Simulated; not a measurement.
## Cost against accuracy in the optics of ScGaS3 (model structure)

Settings are changed, step by step, from a base run on ScGaS3 (model structure). The cell was made here by substitution or stacking, whether or not such a phase is known. It was built so: All La replaced by Sc and O replaced by S in the Pm-3m structure of LaGaO3.

Method: DFT, PBE, plane-wave PAW, default files, scalar-relativistic, independent-particle optical response without local fields.

This is a report of a sequence of runs, with most program output left out.

## Step 1: The structure

The structure is cubic, space group Pm-3m (No. 221). Conventional cell: a = 4.448 Å, b = 4.448 Å, c = 4.448 Å, α = 90.00°, β = 90.00°, γ = 90.00°. Ga has 6 S at 2.22 Å nearest. Nearest to Sc lie 12 S at 3.15 Å. S has 2 Ga at 2.22 Å and 4 Sc at 3.15 Å nearest. All La replaced by Sc and O replaced by S in the Pm-3m structure of LaGaO3. Farther neighbours and most contacts between anions are not listed.

As a file:

```cif
data_structure
_symmetry_space_group_name_H-M 'Pm-3m'
_symmetry_Int_Tables_number 221
_cell_length_a 4.4481
_cell_length_b 4.4481
_cell_length_c 4.4481
_cell_angle_alpha 90.000
_cell_angle_beta 90.000
_cell_angle_gamma 90.000
_cell_volume 88.01
loop_
_atom_site_label
_atom_site_type_symbol
_atom_site_symmetry_multiplicity
_atom_site_Wyckoff_symbol
_atom_site_fract_x
_atom_site_fract_y
_atom_site_fract_z
_atom_site_occupancy
Ga1 Ga 1 a 0.00000 0.00000 0.00000 1
Sc1 Sc 1 b 0.50000 0.50000 0.50000 1
S1 S 3 d 0.50000 0.00000 0.00000 1
```

## Step 2: Relaxation

Spectra hang on bond lengths, so the cell is first brought to its minimum.

This step: DFT, PBE, plane-wave PAW, default files, scalar-relativistic, relaxation.

input.yaml

```yaml
crystal:
  lattice:
    - [4.44812172, 0.0, 0.0]
    - [0.0, 4.44812172, 0.0]
    - [0.0, 0.0, 4.44812172]
  atoms:
    - { symbol: Ga, position: [0.0, 0.0, 0.0] }
    - { symbol: Sc, position: [0.5, 0.5, 0.5] }
    - { symbol: S, position: [0.5, 0.0, 0.0] }
    - { symbol: S, position: [0.0, 0.0, 0.5] }
    - { symbol: S, position: [0.0, 0.5, 0.0] }
kpoints:
  mp_grid: { grid: [5, 5, 5] }
scf:
  occupations: { method: fermi_dirac, width: 0.05 }
hamiltonian:
  xc: pbe
  pseudopotentials: { kind: paw }
output:
  forces: true
  stress: true
relax:
  f_tol: 0.02
  max_steps: 50
  cell: {}
```

The run is started by

```bash
$ dft run input.yaml --threads 2 --pin off --max-ram 5120MiB --backend cpu --events-out ev --progress --plain --runs-dir out
```

It took 3.9 s on 2 threads of Arm Neoverse V2, shared host; peak memory 0.38 GiB.

Step by step:

```
step  energy less that of the first step (eV)  largest force component (eV/Å)  pressure (GPa)  volume (Å³)
   1                                   0.0000                          0.0000           14.56        88.01
   2                                  -0.5066                          0.0000            2.55        98.18
   3                                  -0.5291                          0.0000            0.49       100.65
   4                                  -0.5300                          0.0000            0.02       101.25
  5*                                  -0.5329                          0.0000            0.04       101.25
```

Relaxation steps marked * repeat the geometry before them on a plane-wave basis chosen anew for their cell, so energy and pressure can jump there.

The run keeps the 48 symmetry operations that it works with, so distortions that break them were not tested.

```csv
"conventional cell, symmetrised",before,after,change
a (Å),4.448,4.661,+4.8 %
b (Å),4.448,4.661,+4.8 %
c (Å),4.448,4.661,+4.8 %
volume (Å³/atom),17.60,20.25,+15.0 %
```

The relaxation ends with a pressure of 0.04 GPa.

## Step 3: Spectrum

With the density converged, the vertical transitions are summed over the zone.

This step: DFT, PBE, plane-wave PAW, default files, scalar-relativistic, independent-particle optical response without local fields.

input.yaml

```yaml
crystal:
  lattice:
    - [4.6609085572, 0.0, 0.0]
    - [0.0, 4.6609085572, 0.0]
    - [0.0, 0.0, 4.6609085572]
  atoms:
    - { symbol: Ga, position: [0.0, 0.0, 0.0] }
    - { symbol: Sc, position: [0.5, 0.5, 0.5] }
    - { symbol: S, position: [0.5, 0.0, 0.0] }
    - { symbol: S, position: [0.0, 0.0, 0.5] }
    - { symbol: S, position: [0.0, 0.5, 0.0] }
kpoints:
  mp_grid: { grid: [6, 6, 6] }
scf:
  occupations: { method: fermi_dirac, width: 0.1 }
hamiltonian:
  xc: pbe
  pseudopotentials: { kind: paw }
output:
  optics:
    e_range: [0, 25]
    de: 0.05
    sigma: 0.1
    drude_damping: 0.1
    nscf_kmesh: { grid: [8, 8, 8] }
    bands: auto
```

Run time: 74 s. Hardware: 2 threads; peak memory 1.5 GiB.

Read-outs, printed or worked out from the files:

```
main peak of the optical conductivity above 1 eV, first axis : 7.831 eV
centre of weight of the strongest loss peak in the window    : 18.06 eV
Drude plasma energy, first axis                              : 2.870 eV
bands summed                                                 : 103
spectra valid up to                                          : 39.44 eV
program's estimate of the k-sum error in Im epsilon          : 0.21 %
electrons in the f-sum                                       : 27.96
```

The Im ε, any direction has structure finer than the step of the table below, so its rows give means over 1 eV, whole bins alone (the curve runs from 0.3 to 25 eV). Peaks (eV: height): 1.1: 19.4, 1.6: 19.0, 4.8: 9.68, 7.8: 8.21.

Table of Im ε, any direction by photon energy; means over each step:

```
photon energy (eV)  Im ε, any direction
                 1                 15.7
                 2                 13.8
                 3                 6.09
                 4                 7.53
                 5                 8.11
                 6                 5.86
                 7                 5.01
                 8                 7.07
                 9                 4.07
                10                 2.71
                11                 1.88
                12                 1.41
                13                 1.25
                14                0.831
                15                0.606
                16                0.419
                17                0.328
                18                0.256
                19                0.227
                20                0.178
                21                0.132
                22                0.142
                23                0.118
                24                0.122
```

## Step 4: All-electron LAPW

The same functional with all electrons and no frozen core.

This step: DFT, PBE, all-electron LAPW, scalar-relativistic, independent-particle optical response without local fields.

input.yaml, the sections that differ from step 3:

```yaml
hamiltonian:
  xc: pbe
  pseudopotentials: { kind: all_electron, lapw: {} }
output:
  optics:
    e_range: [0, 20]
    de: 0.05
    sigma: 0.1
    drude_damping: 0.1
    nscf_kmesh: { grid: [10, 10, 10] }
    bands: { spectra_wanted_up_to: 20 }
# crystal, kpoints, scf: as in step 3
```

Wall time 2.5 min (2 threads); peak memory 0.84 GiB.

Numbers from this step:

| Quantity | Value |
| --- | --- |
| Drude plasma energy, first axis | 2.599 eV |
| bands summed | 99 |
| spectra valid up to | 30.37 eV |
| electrons in the f-sum | 31.30 |

The sum runs over mesh points 0.13 Å⁻¹ apart with no interpolation, so peaks are partly noise of the mesh, and the Drude plasma energy, a sum over the Fermi surface, isn't converged.

The runs together. Im ε against photon energy; read off at these points:

```
photon energy (eV)  base run  all-electron LAPW
               1.0      19.1               20.6
               1.6      18.7               16.2
               2.0      14.1               15.4
               3.0      5.63               4.89
               4.0      8.03               4.49
               4.8      9.61               10.7
               5.0      9.01               6.81
               5.2      7.80               10.0
               6.0      5.55               5.47
               7.0      4.63               4.55
               7.8      8.21               8.62
               8.0      7.40               7.73
               9.0      3.65               3.35
              10.0      2.64               2.42
              11.0      1.88               1.98
              12.0      1.31               1.28
              13.0      1.38               1.40
              14.0     0.807              0.855
              15.0     0.610              0.639
              16.0     0.419              0.442
              17.0     0.320              0.309
              18.0     0.255              0.244
              19.0     0.232              0.250
              20.0     0.190              0.215
              21.0     0.133                  -
              22.0     0.152                  -
              23.0    0.0984                  -
              24.0     0.140                  -
              25.0    0.0784                  -
```

The Drude plasma energy along the first axis goes from 2.87 to 2.60 eV, at 2.0 times the base run's time. Part of this change is the error of a sum at mesh points without interpolation, not the method.

## Step 5: Functional r2SCAN

r2SCAN is a meta-GGA; through the kinetic-energy density it tends to open gaps somewhat over a GGA.

This step: DFT, r2SCAN, plane-wave PAW, default files, scalar-relativistic, independent-particle optical response without local fields.

input.yaml, the sections that differ from step 4:

```yaml
hamiltonian:
  xc: r2scan
  pseudopotentials: { kind: paw }
output:
  optics:
    e_range: [0, 25]
    de: 0.05
    sigma: 0.1
    drude_damping: 0.1
    nscf_kmesh: { grid: [8, 8, 8] }
    bands: auto
# crystal, kpoints, scf: as in step 4
```

The job ended after 1.9 min (2 threads; peak memory 1.8 GiB).

Numbers from this step:

- main peak of the optical conductivity above 1 eV, first axis: 8.403 eV
- centre of weight of the strongest loss peak in the window: 18.77 eV
- Drude plasma energy, first axis: 2.668 eV
- bands summed: 103
- spectra valid up to: 41.33 eV
- program's estimate of the k-sum error in Im epsilon: 0.16 %
- electrons in the f-sum: 29.33

The Im ε has structure finer than the step of the table below, so its rows give means over 1 eV, whole bins alone (the curve runs from 0.3 to 25 eV). Peaks (eV: height): base run 1.1: 19.4, 1.6: 19.0, 4.8: 9.68, 7.8: 8.21; functional r2SCAN 1.2: 15.4, 1.9: 16.2, 5.3: 8.55, 8.4: 8.50.

The runs together. Im ε against photon energy; means over each step:

```
photon energy (eV)  base run  functional r2SCAN
                 1      15.7               11.6
                 2      13.8               13.0
                 3      6.09               5.81
                 4      7.53               5.16
                 5      8.11               7.25
                 6      5.86               5.91
                 7      5.01               5.37
                 8      7.07               5.99
                 9      4.07               5.57
                10      2.71               3.63
                11      1.88               2.27
                12      1.41               1.71
                13      1.25               1.46
                14     0.831               1.06
                15     0.606              0.781
                16     0.419              0.544
                17     0.328              0.409
                18     0.256              0.308
                19     0.227              0.253
                20     0.178              0.227
                21     0.132              0.174
                22     0.142              0.126
                23     0.118              0.139
                24     0.122              0.111
```

The conductivity's main peak above 1 eV goes from 7.83 to 8.40 eV, the Drude plasma energy along the first axis goes from 2.87 to 2.67 eV and the centre of weight of the strongest loss peak goes from 18.1 to 18.8 eV, at 1.5 times the base run's time.

## Step 6: Functional PBEsol

The cell stays as it is, so only the potential changes with the functional.

This step: DFT, PBEsol, plane-wave PAW, default files, scalar-relativistic, independent-particle optical response without local fields.

input.yaml: that of step 5 with these lines changed.

```diff
@@ -16,3 +16,3 @@
 hamiltonian:
-  xc: r2scan
+  xc: pbesol
   pseudopotentials: { kind: paw }
```

It took 74 s on 2 threads; peak memory 1.5 GiB; 2.4 min of CPU time.

This step gave:

- main peak of the optical conductivity above 1 eV, first axis: 7.731 eV
- centre of weight of the strongest loss peak in the window: 18.00 eV
- Drude plasma energy, first axis: 2.992 eV
- spectra valid up to: 39.26 eV
- program's estimate of the k-sum error in Im epsilon: 0.2 %
- electrons in the f-sum: 27.97

The Im ε has structure finer than the step of the table below, so its rows give means over 0.5 eV, whole bins alone (the curve runs from 0.3 to 25 eV). Peaks (eV: height): base run 1.05: 19.4, 1.65: 19.0, 4.85: 9.68, 7.80: 8.21; functional PBEsol 1.05: 19.7, 1.65: 19.2, 4.70: 10.2, 7.70: 8.32.

The runs together. Im ε against photon energy; means over each step:

| photon energy (eV) | base run | functional PBEsol |
| --- | --- | --- |
| 1.0 | 16.9 | 17.0 |
| 1.5 | 17.4 | 17.7 |
| 2.0 | 14.1 | 14.4 |
| 2.5 | 8.09 | 8.32 |
| 3.0 | 5.90 | 6.33 |
| 3.5 | 5.44 | 5.76 |
| 4.0 | 7.99 | 8.38 |
| 4.5 | 8.21 | 8.87 |
| 5.0 | 8.85 | 8.78 |
| 5.5 | 6.23 | 6.25 |
| 6.0 | 5.75 | 6.05 |
| 6.5 | 5.71 | 5.58 |
| 7.0 | 4.67 | 4.64 |
| 7.5 | 6.29 | 7.20 |
| 8.0 | 7.49 | 7.17 |
| 8.5 | 5.21 | 4.78 |
| 9.0 | 4.02 | 4.08 |
| 9.5 | 3.53 | 3.31 |
| 10.0 | 2.73 | 2.57 |
| 10.5 | 2.11 | 2.04 |
| 11.0 | 1.92 | 1.85 |
| 11.5 | 1.52 | 1.44 |
| 12.0 | 1.36 | 1.34 |
| 12.5 | 1.43 | 1.40 |
| 13.0 | 1.32 | 1.25 |
| 13.5 | 0.939 | 0.900 |
| 14.0 | 0.822 | 0.799 |
| 14.5 | 0.755 | 0.729 |
| 15.0 | 0.615 | 0.589 |
| 15.5 | 0.458 | 0.439 |
| 16.0 | 0.418 | 0.405 |
| 16.5 | 0.388 | 0.380 |
| 17.0 | 0.323 | 0.313 |
| 17.5 | 0.276 | 0.268 |
| 18.0 | 0.256 | 0.250 |
| 18.5 | 0.254 | 0.246 |
| 19.0 | 0.225 | 0.218 |
| 19.5 | 0.196 | 0.191 |
| 20.0 | 0.182 | 0.177 |
| 20.5 | 0.150 | 0.148 |
| 21.0 | 0.130 | 0.129 |
| 21.5 | 0.134 | 0.141 |
| 22.0 | 0.150 | 0.142 |
| 22.5 | 0.128 | 0.125 |
| 23.0 | 0.108 | 0.112 |
| 23.5 | 0.129 | 0.133 |
| 24.0 | 0.133 | 0.126 |
| 24.5 | 0.0801 | 0.0772 |

The conductivity's main peak above 1 eV goes from 7.83 to 7.73 eV, the Drude plasma energy along the first axis goes from 2.87 to 2.99 eV and the centre of weight of the strongest loss peak goes from 18.1 to 18.0 eV, at about the same cost.

## Step 7: Functional revpbe

The geometry of step 3 again, with the functional changed.

This step: DFT, revPBE, plane-wave PAW, default files, scalar-relativistic, independent-particle optical response without local fields.

input.yaml: that of step 6 with these lines changed.

```diff
@@ -16,3 +16,3 @@
 hamiltonian:
-  xc: pbesol
+  xc: revpbe
   pseudopotentials: { kind: paw }
```

Total energies of two functionals don't compare.

Elapsed: 75 s, on 2 threads; peak memory 1.5 GiB; 2.5 min of CPU time.

Read-outs, printed or worked out from the files:

- main peak of the optical conductivity above 1 eV, first axis: 7.846 eV
- centre of weight of the strongest loss peak in the window: 18.09 eV
- Drude plasma energy, first axis: 2.797 eV
- spectra valid up to: 39.50 eV
- program's estimate of the k-sum error in Im epsilon: 0.19 %
- electrons in the f-sum: 27.96

The Im ε has structure finer than the step of the table below, so its rows give means over 1 eV, whole bins alone (the curve runs from 0.3 to 25 eV). Peaks (eV: height): base run 1.1: 19.4, 1.6: 19.0, 4.8: 9.68, 7.8: 8.21; functional revpbe 1.1: 19.0, 1.6: 18.6, 4.9: 9.49, 7.8: 8.46.

The runs together. Im ε against photon energy; means over each step:

```
photon energy (eV)  base run  functional revpbe
                 1      15.7               15.3
                 2      13.8               13.6
                 3      6.09               5.90
                 4      7.53               7.26
                 5      8.11               7.98
                 6      5.86               5.86
                 7      5.01               5.12
                 8      7.07               7.15
                 9      4.07               4.14
                10      2.71               2.75
                11      1.88               1.91
                12      1.41               1.43
                13      1.25               1.27
                14     0.831              0.835
                15     0.606              0.612
                16     0.419              0.422
                17     0.328              0.330
                18     0.256              0.256
                19     0.227              0.229
                20     0.178              0.179
                21     0.132              0.131
                22     0.142              0.142
                23     0.118              0.117
                24     0.122              0.122
```

The conductivity's main peak above 1 eV hardly moves (7.831 to 7.846 eV), the Drude plasma energy along the first axis goes from 2.87 to 2.80 eV and the centre of weight of the strongest loss peak stays at 18.1 eV, at about the same cost.

## Step 8: Runs side by side

Times are for 2 threads of Arm Neoverse V2, shared host. Results by setting:

| no. | run | Drude plasma energy, first axis (eV) | time | memory (GiB) |
| --- | --- | --- | --- | --- |
| 1 | spectrum | 2.870 | 74 s | 1.5 |
| 2 | all-electron LAPW (k not converged) | 2.599 | 2.5 min | 0.84 |
| 3 | functional r2SCAN | 2.668 | 1.9 min | 1.8 |
| 4 | functional PBEsol | 2.992 | 74 s | 1.5 |
| 5 | functional revpbe | 2.797 | 75 s | 1.5 |

## Step 9: Summary of results

```
main peak of the optical conductivity above 1 eV, first axis          : 7.83 eV
Drude plasma energy, first axis                                       : 2.87 eV
centre of weight of the strongest loss peak in the window, first axis : 18.1 eV
```

**Reading.** The Drude plasma energy along the first axis moves most in “all-electron LAPW” (-9 %, partly through the sum over k), “functional r2SCAN” (-7 %) and “functional PBEsol” (+4 %). Along x the bare Drude plasma energy is 2.9 eV; Re ε first rises through zero at 0.64 eV, far lower, because interband transitions screen the carriers. Im ε is 11 there, so the loss peak at that energy is weak. Across the runs of step 8 the Drude plasma energy, first axis runs from 2.60 eV (all-electron LAPW (k not converged)) to 2.99 eV (functional PBEsol), while the wall time spans a factor of 2.0. In the base run ε includes the program's bounded estimate of what the bands above those summed add. The carriers' damping of 0.1 eV is typed, not computed; at 0.8 eV the carriers give 13 % of Im ε along the first axis; the rest comes from the sum over bands, which at low energy also holds close bands and the noise of the mesh. The cell grew by 15 % in the relaxation, which can come from the guessed start or, where layers or molecules are weakly bound, from the missing dispersion term; a larger cell lowers ε. The Fermi-Dirac width of 0.1 eV acts as an electron temperature of 1200 K in the carriers' term.

[Logs are printed without paths, hosts, clocks, repeated set-up lines and the standing remarks that a program may print on its own settings, such as how far it seeks lower states.]

[Hosts, paths, dates, database ids (printed as entryN), source tags and the programs' standing remarks are cut or masked in the printed files.]
